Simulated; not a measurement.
# Bands by layer and vacuum level of bilayer InSe, part 3 of 4

Wanted: the bands by layer, the work function or ionisation potential, and valence spectra of bilayer InSe. Spin–orbit coupling is left out of the bands unless a step names it.

From the literature, measured:
- Band energy, 2L, splitting at Gamma between v and v1 (±3/2): 0.87 eV (micro-ARPES; exfoliated bilayer under graphene; 100 K; Graphene-covered film; difference of two fitted band energies). “Indirect to direct gap crossover in two-dimensional InSe revealed by ARPES”, 2019, arxiv:1901.06943.

DFT, LDA, plane-wave PAW, default files, scalar-relativistic.

So far, gap on the k-mesh (eV): step 2 (the crystal that the slab is cut from) 0.500.

## 4. Layer-resolved bands, DOS and potential (continued)

Shapes are the site's partial DOS without matrix elements, which overweights lines from ligand s bands. Intensity against emission energy less the core level's binding energy, zero at the valence-band maximum; read off at these points; values in % of the unpolarised maximum:

```
emission energy less the core level's binding energy (eV)  Se K-beta valence  Se K-beta valence, E along x  Se K-beta valence, E along y  Se K-beta valence, E along z  Se L3-N1
                                                    -16.0               1.90                          1.91                          1.91                          1.90      6.94
                                                    -15.0               2.79                          2.82                          2.82                          2.73      23.8
                                                    -14.0               3.45                          3.58                          3.58                          3.19      32.6
                                                    -13.0               3.47                          3.61                          3.61                          3.19      65.6
                                                    -12.0               3.64                          3.80                          3.80                          3.34      94.7
                                                    -11.0               4.06                          4.25                          4.25                          3.69      28.4
                                                    -10.0               5.12                          5.41                          5.41                          4.54      8.45
                                                     -9.0               7.19                          7.75                          7.75                          6.07      4.20
                                                     -8.0               11.4                          12.6                          12.6                          8.90      2.88
                                                     -7.0               20.4                          23.3                          23.3                          14.6      3.43
                                                     -6.0               33.7                          38.6                          38.6                          23.8      6.87
                                                     -5.0               44.5                          48.6                          48.6                          36.2      5.42
                                                     -4.0               61.5                          61.5                          61.5                          61.6      4.91
                                                     -3.0               87.8                          85.0                          85.0                          93.5      4.50
                                                     -2.2               99.9                          94.2                          94.2                           111      4.06
                                                     -2.1               99.9                          93.8                          93.8                           112      3.99
                                                     -2.0               99.5                          93.0                          93.0                           113      3.92
                                                     -1.0               76.9                          66.8                          66.8                          97.0      2.67
                                                      0.0               43.6                          34.7                          34.7                          61.5      1.28
                                                      1.0               22.4                          17.8                          17.8                          31.4     0.619
```

Window up to 5.3 eV. Shell moments, by row:

```csv
element,shell,occupied states an atom,centre of occupied part (eV),rms width of occupied part (eV),centre up to the window's top (eV),rms width up to the window's top (eV)
Se,4s,1.747,-11.86,2.746,-10.4,5.159
Se,4p,4.412,-2.821,1.979,-1.56,3.07
In,5s,1.139,-5.77,2.867,-2.482,4.794
In,5p,1.663,-4.534,4.094,0.3543,4.94
In,4d,9.984,-14.14,0.8772,-14.12,1.049
```

Shapes are the site's partial DOS without matrix elements, which overweights lines from ligand s bands. Emission peaks, by row:

```
                        line  energy (eV)  height (%)
           Se K-beta valence       -2.154         100
Se K-beta valence, E along x       -2.254       94.33
Se K-beta valence, E along y       -2.254       94.33
Se K-beta valence, E along z       -1.954       112.7
                    Se L3-N1       -12.25         100
                    Se L3-N1       -5.854       6.991
```

The broadened DOS, unweighted empty DOS by E, zero at the valence-band maximum; read off at these points:

E (eV), broadened DOS, unweighted empty DOS (states/eV/cell) and a bar:
```
    -0.93       0.00 
    -0.73       0.00 
    -0.63       0.00 
    -0.43       0.00 
    -0.33       0.00 
    -0.13       0.00 
    -0.03       0.00 
     0.17       0.01 
     0.27       0.02 
     0.47       0.07 
     0.57       0.09 
     0.77       0.09 
     0.87       0.08 
     1.07       0.15 
     1.17       0.29 #
     1.37       0.91 ###
     1.47       1.39 ####
     1.67       2.62 ########
     1.77       3.35 ##########
     1.97       4.97 ###############
     2.07       5.70 ##################
     2.27       6.47 ####################
     2.37       6.49 ####################
     2.57       6.21 ###################
     2.67       5.87 ##################
     2.87       4.20 #############
     2.97       2.99 #########
     3.17       1.24 ####
     3.27       1.14 ####
     3.47       2.69 ########
     3.57       3.99 ############
     3.77       5.91 ##################
     3.87       6.05 ###################
     4.07       5.61 #################
     4.17       5.81 ##################
     4.37       7.61 ########################
     4.47       8.72 ###########################
     4.67       9.64 ##############################
```

The spectra weight each projected shell by its atomic cross section (Dirac–Hartree–Slater) and angular factor, for linear light with the analyser at 54.7° from the polarisation. Broadening, on top of any smearing of the DOS itself: a Gaussian of 0.2 eV and a Lorentzian of 0.2 eV plus 0 times the binding energy (full widths), Fermi edge at 300 K. Each atom is damped by exp[−depth/(λ cos θ)], θ = 0° from the normal, λ from the universal curve. Curves are cut 10 eV under the photon energy, above any shell that the free atom's threshold puts out of reach, or at the lower edge of the window: 11 eV at 21.2 eV, 16.6 eV at 100 eV, 16.6 eV at 150 eV, 16.6 eV at 1486.7 eV and 16.6 eV at 5414.7 eV. Dipole terms alone, which is rough above 3 keV; no background, satellites or final-state effects.

Share of each shell in the spectrum's area (%), by photon energy:

```
shell  21.2 eV  100 eV  150 eV  1486.7 eV  5414.7 eV
Se 4s      0.0     7.6    13.1        5.2       15.9
Se 4p     94.7     7.9    17.6        8.3       12.2
In 5s      0.1     1.9     3.3        1.5        5.6
In 5p      5.2     0.8     1.5        1.1        2.6
In 4d      0.0    81.9    64.6       83.9       63.7
```

Cross sections used, in Mb an electron:

| shell | 21.2 eV | 100 eV | 150 eV | 1486.7 eV | 5414.7 eV |
| --- | --- | --- | --- | --- | --- |
| Se 4s | - | 0.065 | 0.040 | 0.0011 | 8.1e-5 |
| Se 4p | 2.0 | 0.027 | 0.021 | 6.9e-4 | 2.4e-5 |
| In 5s | 0.0079 | 0.026 | 0.016 | 5.0e-4 | 4.3e-5 |
| In 5p | 0.37 | 0.0074 | 0.0050 | 2.4e-4 | 1.4e-5 |
| In 4d | - | 0.13 | 0.037 | 0.0031 | 5.7e-5 |

Regions along c: top from 18.5 to 25.1 Å, middle from 12.1 to 17.2 Å.

States with weight above 0.08 nearest the zero at K of the zone, within the window kept, -6.4 to 4.9 eV (levels that the program groups as degenerate share a row):

| E (eV) | weight, total | weight, top | weight, middle |
| --- | --- | --- | --- |
| -2.53 | 1.00 | 0.10 | 0.55 |
| -2.22 | 1.00 | 0.53 | 0.34 |
| -1.95 | 1.00 | 0.07 | 0.08 |
| -1.72 | 1.00 | 0.46 | 0.46 |
| -1.62 | 1.00 | 0.00 | 0.25 |
| -1.25 | 1.00 | 0.35 | 0.40 |
| 2.02 | 1.00 | 0.39 | 0.27 |
| 2.19 | 1.00 | 0.01 | 0.21 |
| 2.83 | 1.00 | 0.45 | 0.33 |
| 2.88 | 1.00 | 0.14 | 0.30 |

States with weight above 0.08 nearest the zero at Γ of the zone, within the window kept, -6.4 to 4.9 eV (levels that the program groups as degenerate share a row):

```csv
E (eV),"weight, total","weight, top","weight, middle"
-1.46,2.00,0.02,1.88
-1.11,2.00,0.56,0.35
-1.08,2.00,1.23,0.04
-0.98,2.00,0.20,1.54
-0.95,1.00,0.18,0.44
-0.08,1.00,0.38,0.25
0.66,1.00,0.27,0.32
1.56,1.00,0.40,0.24
2.09,1.00,0.11,0.45
2.23,1.00,0.15,0.75
```

States with weight above 0.08 nearest the zero at M of the zone, within the window kept, -6.4 to 4.9 eV (levels that the program groups as degenerate share a row):

```
E (eV)  weight, total  weight, top  weight, middle
 -2.17           1.00         0.38            0.14
 -2.09           1.00         0.51            0.04
 -2.06           1.00         0.04            0.33
 -1.84           1.00         0.09            0.77
 -1.37           1.00         0.39            0.33
 -1.25           1.00         0.14            0.29
  1.46           1.00         0.19            0.46
  1.56           1.00         0.23            0.32
  1.95           1.00         0.41            0.17
  2.19           1.00         0.21            0.43
```

The largest force component on a free atom is 0.084 eV/Å. The relaxation held a dispersion term that this run leaves out, so the two needn't agree; the term doesn't enter the levels.

## 5. Density and potential on the grid

The density, the localisation function and the potential are written on the grid, to look at the bonding.

Contents of input.yaml:

```yaml
crystal:
  lattice:
    - [4.0473293148, 3.0e-10, 0.0]
    - [-2.0236646577, 3.505090004, 0.0]
    - [0.0, 0.0, 29.3336220534]
  atoms:
    - { symbol: Se, position: [0.6666666667, 0.3333333333, 0.7182292495] }
    - { symbol: In, position: [0.3333333333, 0.6666666667, 0.6770581251] }
    - { symbol: In, position: [0.3333333333, 0.6666666667, 0.5843563041] }
    - { symbol: Se, position: [0.6666666667, 0.3333333333, 0.5432950958] }
    - { symbol: Se, position: [0.3333333333, 0.6666666667, 0.4566020937] }
    - { symbol: In, position: [0.0, 0.0, 0.4156589284] }
    - { symbol: In, position: [0.0, 0.0, 0.3230099465] }
    - { symbol: Se, position: [0.3333333333, 0.6666666667, 0.2818291259] }
kpoints:
  mp_grid: { grid: [6, 6, 1] }
scf:
  occupations: { method: fermi_dirac, width: 0.02 }
  n_extra_bands: 8
hamiltonian:
  xc: lda
  pseudopotentials: { kind: paw }
output:
  forces: true
  write_density: true
  write_potential: true
  elf: true
  volumetric_format: npy
```

The run is started by

```bash
> dft run input.yaml --threads 4 --pin off --max-ram 14336MiB --backend cpu --events-out ev --progress --plain --runs-dir out
```

Numbers of over 12 decimals in the logs are rounded to 6 here.

Output:

```text
[...]
Crystal: 8 atoms, lattice volume = 416.134 Å³
Basis set: ecut = 420 eV, 8151 PW (Γ)
Bands: 66, of which v1, the nominal top of the filled ones, is band 58 counted from 1 (57 counted from 0)
Symmetry: 6 space group operations
[...]
k-points: 7 of 36 (time reversal used)
[...]
SCF iter   1: F=—  HF=-43365.301157 eV  |F-HF|=—  |Δ(HF+E_count)|=         —  Δρ=5.27e-3  dr2=1.72e-1  ethr=1.77e-3  ⟨swp⟩=7.9  Hψ=1992  notcnv=0
[...]
SCF iter   9: F=-43365.263135 eV  HF=-43365.263136 eV  |F-HF|=4.84e-9  |Δ(HF+E_count)|=   1.62e-9  Δρ=1.57e-6  dr2=1.98e-8  ethr=8.62e-11  ⟨swp⟩=15.6  Hψ=3588  notcnv=0
SCF 1 converged in 9 iterations: F = -43365.263135 eV  dr2 = 1.98e-8
[...]
SCF converged after 9 iterations
Free energy (F): -43365.263135 eV
[...]
Internal energy: -43365.263135 eV  (E = F + TS)
E sigma→0 (E₀):  -43365.263135 eV
Fermi energy:    1.634364 eV
[...]
--- Forces (eV/Å), atoms counted from 1 ---
  atom   1  Se     0.00000000     0.00000000     0.08311202
  atom   2  In     0.00000000    -0.00000000     0.07623516
  atom   3  In    -0.00000000    -0.00000000     0.01412690
  atom   4  Se     0.00000000     0.00000000     0.02306519
  atom   5  Se     0.00000000     0.00000000    -0.01279665
  atom   6  In    -0.00000000    -0.00000000    -0.02318860
  atom   7  In    -0.00000000    -0.00000000    -0.07720273
  atom   8  Se    -0.00000000     0.00000000    -0.08352402
  max |Σ_I F_I| component: 1.73e-4 eV/Å
--- Band table (eV; the first three rows and the last of 7) ---
  k-point 0: bands = [... 54 lower, 0.3071, 0.3071, 0.3330, 1.2089, 1.9444, 2.8501, 3.3781, 3.5160, ... 4 higher]
  k-point 1: bands = [... 54 lower, -0.0903, 0.0830, 0.7925, 1.2884, 3.1098, 3.3661, 4.0139, 4.0904, ... 4 higher]
  k-point 2: bands = [... 54 lower, -0.4353, -0.3532, 0.3369, 0.6067, 2.9957, 3.1685, 3.3731, 3.6639, ... 4 higher]
  k-point 6: bands = [... 54 lower, -0.6643, -0.4301, -0.3355, 0.0373, 3.3096, 3.4757, 4.1154, 4.1686, ... 4 higher]
```

Run time: 5.4 s. Hardware: 4 threads of Arm Neoverse V2, shared host; peak memory 0.87 GiB.

This step gave:

```yaml
ionisation_potential_upper_face: 5.683 eV
ionisation_potential_lower_face: 5.683 eV
```

ELF in the ca plane at fractional y = 0.667, with atoms of In and Se within 0.2 Å of it. It is the smooth field of the valence electrons, not physical close to the nuclei.

Values, 6 rows by 16 columns, each cell a mean:
```
0.00 0.00 0.00 0.00 0.00 0.01 0.07 0.20 0.21 0.31 0.37 0.22 0.21 0.08 0.45 0.63
0.00 0.00 0.00 0.00 0.00 0.03 0.17 0.33 0.25 0.29 0.33 0.23 0.32 0.14 0.38 0.59
0.00 0.00 0.00 0.00 0.02 0.27 0.70 0.75 0.58 0.17 0.13 0.43 0.73 0.62 0.15 0.28
0.00 0.00 0.00 0.00 0.05 0.46 0.85 0.45 0.67 0.17 0.07 0.56 0.45 0.78 0.20 0.20
0.00 0.00 0.00 0.00 0.05 0.43 0.83 0.59 0.67 0.17 0.07 0.55 0.58 0.78 0.17 0.20
0.00 0.00 0.00 0.00 0.01 0.18 0.58 0.70 0.48 0.20 0.18 0.36 0.67 0.48 0.19 0.37
```
Columns run along c (16.0 Å, from fractional 0.03 to 0.58 of the cell), rows up along a (4.0 Å). Atoms in or near the plane, at fractional coordinates: Se at (0.46, 0.33), Se at (0.28, 0.33).

Electrostatic potential energy in the ca plane at fractional y = 0.667, with atoms of In and Se within 0.2 Å of it. With pseudopotentials it is smooth inside the atoms' cores, unlike the true potential.

Values in eV, 6 rows by 16 columns, each cell a mean:
```
  7   7   7   7   7   7   6   4  -1   1   3  -1   3   6   4   1
  7   7   7   7   7   7   6   4   0   2   3   0   2   5   4   2
  7   7   7   7   7   7   3 -10  -1   4   5   2  -9  -1   5  -1
  7   7   7   7   7   7  -4  -9  -8   5   6  -2 -11 -10   5  -9
  7   7   7   7   7   7  -2 -13  -7   5   5  -1 -13  -9   5  -8
  7   7   7   7   7   7   5  -4   1   4   4   2  -4   2   5   1
```
Columns run along c (16.0 Å, from fractional 0.03 to 0.58 of the cell; values clipped at the 3rd and 97th percentile), rows up along a (4.0 Å). Atoms in or near the plane, at fractional coordinates: Se at (0.46, 0.33), Se at (0.28, 0.33).

Valence density in the ca plane at fractional y = 0.667, with atoms of In and Se within 0.2 Å of it. It is the smooth field of the valence electrons, not physical close to the nuclei.

Ten steps, logarithmic in the rise over the least value, from '0' (0 e/Å³) to '9' (26 e/Å³), each cell a mean:
```
00000000000000000000001110000011110000001111
00000000000000000000001111000011100000001111
00000000000000000000001111000011110000001111
00000000000000000001111110000001111100000111
00000000000000000012222110000001122221000011
00000000000000000124653210000001236532100013
00000000000000000136995210000001269962100024
00000000000000000137995210000001269962100024
00000000000000000124663210000001246642100013
00000000000000000012222110000001122221000011
00000000000000000001111110000001111110000111
```
Columns run along c (16.0 Å, from fractional 0.03 to 0.58 of the cell), rows up along a (4.0 Å). Atoms in or near the plane, at fractional coordinates: Se at (0.46, 0.33), Se at (0.28, 0.33).

## 6. Constant-energy maps

Analysers record intensity over the zone at fixed energy, so the same weights are taken on a square grid of wave vectors.

input.yaml, the sections that differ from step 5:

```yaml
scf:
  occupations: { method: fermi_dirac, width: 0.02 }
  n_extra_bands: 13
output:
  forces: true
  write_potential: true
  volumetric_format: []
  eigenstates:
    kpoints:
      - [0.2843466, -0.2619473, 0.0]
      - [0.3559119, -0.29773, 0.0]
      - [0.4274773, -0.3335127, 0.0]
      - [0.4990426, -0.3692953, 0.0]
      - [-0.429392, -0.405078, 0.0]
      - [-0.3578267, -0.4408607, 0.0]
      # [... 113 more points ...]
      - [-0.0715653, 0.0357827, 0.0]
      - [0.0, 0.0, 0.0]
    e_range: [-3.0, 1.5]
    unfold:
      supercell_matrix: [[1, 0, 0], [0, 1, 0], [0, 0, 1]]
      layers:
        axis: 3
        edges: [0.145467, 0.369325, 0.412506, 0.587552, 0.630707, 0.854591]
# crystal, kpoints, hamiltonian: as in step 5
```

Output:

```text
[...]
Crystal: 8 atoms, lattice volume = 416.134 Å³
Basis set: ecut = 420 eV, 8151 PW (Γ)
Bands: 71, of which v1, the nominal top of the filled ones, is band 58 counted from 1 (57 counted from 0)
Symmetry: 6 space group operations
[...]
k-points: 7 of 36 (time reversal used)
[...]
SCF iter   1: F=—  HF=-43365.301537 eV  |F-HF|=—  |Δ(HF+E_count)|=         —  Δρ=5.28e-3  dr2=1.74e-1  ethr=1.77e-3  ⟨swp⟩=7.3  Hψ=2140  notcnv=0  defer=3
[...]
SCF iter   9: F=-43365.263135 eV  HF=-43365.263136 eV  |F-HF|=3.31e-9  |Δ(HF+E_count)|=   3.41e-8  Δρ=1.65e-6  dr2=1.83e-8  ethr=8.62e-11  ⟨swp⟩=19.0  Hψ=3982  notcnv=0
SCF 1 converged in 9 iterations: F = -43365.263135 eV  dr2 = 1.83e-8
[...]
SCF converged after 9 iterations
Free energy (F): -43365.263135 eV
[...]
Internal energy: -43365.263135 eV  (E = F + TS)
E sigma→0 (E₀):  -43365.263135 eV
Fermi energy:    1.634360 eV
[...]
--- Forces (eV/Å), atoms counted from 1 ---
  atom   1  Se     0.00000000     0.00000000     0.08311023
  atom   2  In    -0.00000000    -0.00000000     0.07623472
  atom   3  In    -0.00000000    -0.00000000     0.01412065
  atom   4  Se     0.00000000     0.00000000     0.02307500
  atom   5  Se     0.00000000     0.00000000    -0.01279391
  atom   6  In    -0.00000000    -0.00000000    -0.02319047
  atom   7  In    -0.00000000    -0.00000000    -0.07720438
  atom   8  Se    -0.00000000     0.00000000    -0.08352525
  max |Σ_I F_I| component: 1.73e-4 eV/Å
--- Band table (eV; the first three rows and the last of 7) ---
  k-point 0: bands = [... 54 lower, 0.3071, 0.3071, 0.3330, 1.2089, 1.9444, 2.8501, 3.3781, 3.5160, ... 9 higher]
  k-point 1: bands = [... 54 lower, -0.0903, 0.0830, 0.7925, 1.2884, 3.1098, 3.3661, 4.0139, 4.0904, ... 9 higher]
  k-point 2: bands = [... 54 lower, -0.4353, -0.3532, 0.3369, 0.6067, 2.9957, 3.1685, 3.3731, 3.6639, ... 9 higher]
  k-point 6: bands = [... 54 lower, -0.6643, -0.4301, -0.3355, 0.0373, 3.3096, 3.4757, 4.1154, 4.1686, ... 9 higher]
```

Elapsed: 1.7 min, on 4 threads; peak memory 2.1 GiB.

A(k, E = -0.30 eV), top over kx and ky. Zero: valence-band maximum; centre [0, 0, 0]; axes [1, 0, 0], [0, 1, 0].

Values in eV⁻¹, 12 rows by 16 columns, each cell a mean:
```
0.386 0.087 0.038 0.026 0.027 0.032 0.038 0.045 0.045 0.038 0.032 0.027 0.026 0.038 0.087 0.386
0.593 0.116 0.043 0.027 0.026 0.026 0.028 0.035 0.035 0.028 0.026 0.026 0.027 0.043 0.116 0.593
0.291 0.076 0.036 0.027 0.030 0.039 0.052 0.060 0.060 0.052 0.039 0.030 0.027 0.036 0.076 0.291
0.087 0.045 0.036 0.036 0.050 0.107 0.275 0.423 0.423 0.275 0.107 0.050 0.036 0.036 0.045 0.087
0.038 0.029 0.031 0.048 0.121 0.410 0.407 0.296 0.296 0.407 0.410 0.121 0.048 0.031 0.029 0.038
0.027 0.026 0.031 0.073 0.356 0.462 0.253 0.233 0.233 0.253 0.462 0.356 0.073 0.031 0.026 0.027
0.027 0.026 0.031 0.073 0.356 0.462 0.253 0.233 0.233 0.253 0.462 0.356 0.073 0.031 0.026 0.027
0.038 0.029 0.031 0.048 0.121 0.410 0.407 0.296 0.296 0.407 0.410 0.121 0.048 0.031 0.029 0.038
0.087 0.045 0.036 0.036 0.050 0.107 0.275 0.423 0.423 0.275 0.107 0.050 0.036 0.036 0.045 0.087
0.291 0.076 0.036 0.027 0.030 0.039 0.052 0.060 0.060 0.052 0.039 0.030 0.027 0.036 0.076 0.291
0.593 0.116 0.043 0.027 0.026 0.026 0.028 0.035 0.035 0.028 0.026 0.026 0.027 0.043 0.116 0.593
0.386 0.087 0.038 0.026 0.027 0.032 0.038 0.045 0.045 0.038 0.032 0.027 0.026 0.038 0.087 0.386
```
Columns: kx (Å⁻¹) from -1.11 to 1.11; rows upwards: ky (Å⁻¹) from -1.11 to 1.11.

(Continued in part 4 of 4.)

[Logs are printed without paths, hosts, clocks, repeated set-up lines and the standing remarks that a program may print on its own settings, such as how far it seeks lower states.]

[Hosts, paths, dates, database ids (printed as entryN), source tags and the programs' standing remarks are cut or masked in the printed files.]

[Maps of the electrostatic potential energy from the program leave out the sawtooth potential of an applied field or a dipole correction, so their vacuum need not be flat; work functions include it.]
